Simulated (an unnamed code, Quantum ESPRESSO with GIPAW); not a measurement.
# From a shielding tensor to span, skew and asymmetry: 1H in C6H12N3PS

A GIPAW calculation (PBEsol, plane-wave PAW, Quantum ESPRESSO with GIPAW in a patched development version; no macroscopic shape term) gives this shielding tensor, in ppm and Cartesian axes, for one H site of C6H12N3PS (atom 12; bound to C; site symmetry m):

```
     17.978        0.000        0.000
      0.000       17.258        1.932
      0.000        0.342       21.247
```

The cell is the R3m form of a database entry, atoms relaxed, static and at 0 K.

To turn shieldings into shifts, lines fitted to measured solids are used. 1H: δ = (29.71 − σ) / 1.204, zero at TMS, fitted to 11 measured values, from Ca(BH4)2, Ca(OH)2, CsH2PO4, LiBH4, LiH, MgH2, NaH, NaOH and NH4H2PO4, with a scatter of 0.61 ppm r.m.s., with σ taken with the shape term of a sphere (6.2 ppm here). Kinds of site that fitted badly were split off after the misses were seen, so the scatter is that of the points kept.

**Task.** Find the isotropic shielding, the principal values, span and skew, and the reduced anisotropy and asymmetry, and turn them into shifts.

1. The isotropic value is a third of the trace: (17.978 + 17.258 + 21.247) / 3 = 18.83 ppm.

2. Line positions depend to first order on the symmetric part alone, (σ + σᵀ)/2. The antisymmetric part, at most 0.79 ppm here, drops out. Less the isotropic value, the symmetric part is

```
     -0.850        0.000        0.000
      0.000       -1.570        1.137
      0.000        1.137        2.419
```

3. For this traceless matrix D, let p = tr(D²)/6 = 1.937 and q = det(D)/2 = 2.163. With φ = arccos(q / p^(3/2)) / 3 = 12.23°, the eigenvalues are 2√p cos(φ + 120°·m): 2.72, -0.85 and -1.87. So σ11 = 16.96, σ22 = 17.98 and σ33 = 21.55 ppm.

4. Span Ω = σ33 − σ11 = 4.59 ppm. Skew κ = 3(σ_iso − σ22)/Ω = 0.56.

5. In the Haeberlen order, zz is the value farthest from σ_iso (21.55), yy the nearest (17.98). The reduced anisotropy is σ_zz − σ_iso = 2.72 ppm and η = (σ_yy − σ_xx)/(σ_zz − σ_iso) = 0.38.

6. On the shift scale δ = (29.71 − σ − 6.18) / 1.204: δ_iso = 3.91 ppm, δ11 = 5.46, δ22 = 4.61, δ33 = 1.65 ppm. From the shielding alone, a static powder pattern of a rigid site has its edges at δ11 and δ33 and its peak at δ22; dipolar couplings among these abundant spins would blur it. The line's scatter, 0.61 ppm, is the least error to expect on δ_iso. The slope was fitted to isotropic values, so its use on principal values is an assumption. The sphere's term is a rough estimate taken as isotropic; its anisotropy can move the principal values by a few ppm, most in hexagonal and trigonal cells, where this build's susceptibility is unreliable.

Wall times in the study that this comes from, which may hold more runs than are used here (PBEsol, PH12C6SN3, 23 atoms, k-mesh 3×3×3, cutoff 55 Ry), all on 4 MPI ranks of Arm Neoverse V1, shared host:

| program | run | wall time |
| --- | --- | --- |
| Quantum ESPRESSO's pw.x | SCF | 44 s |
| Quantum ESPRESSO's gipaw.x | NMR shieldings | 5.5 min |

Each time is that of one step. Some steps read the files of earlier runs, which need not all be listed here.

[Banner, clock, file and message-heading lines were taken out of the pw.x and gipaw.x logs.]

[Logs are printed without paths, hosts, clocks, repeated set-up lines and the standing remarks that a program may print on its own settings, such as how far it seeks lower states.]

[Hosts, paths, dates, database ids (printed as entryN), source tags and the programs' standing remarks are cut or masked in the printed files.]

[This study's Quantum ESPRESSO runs used a patched development version (8.0dev).]
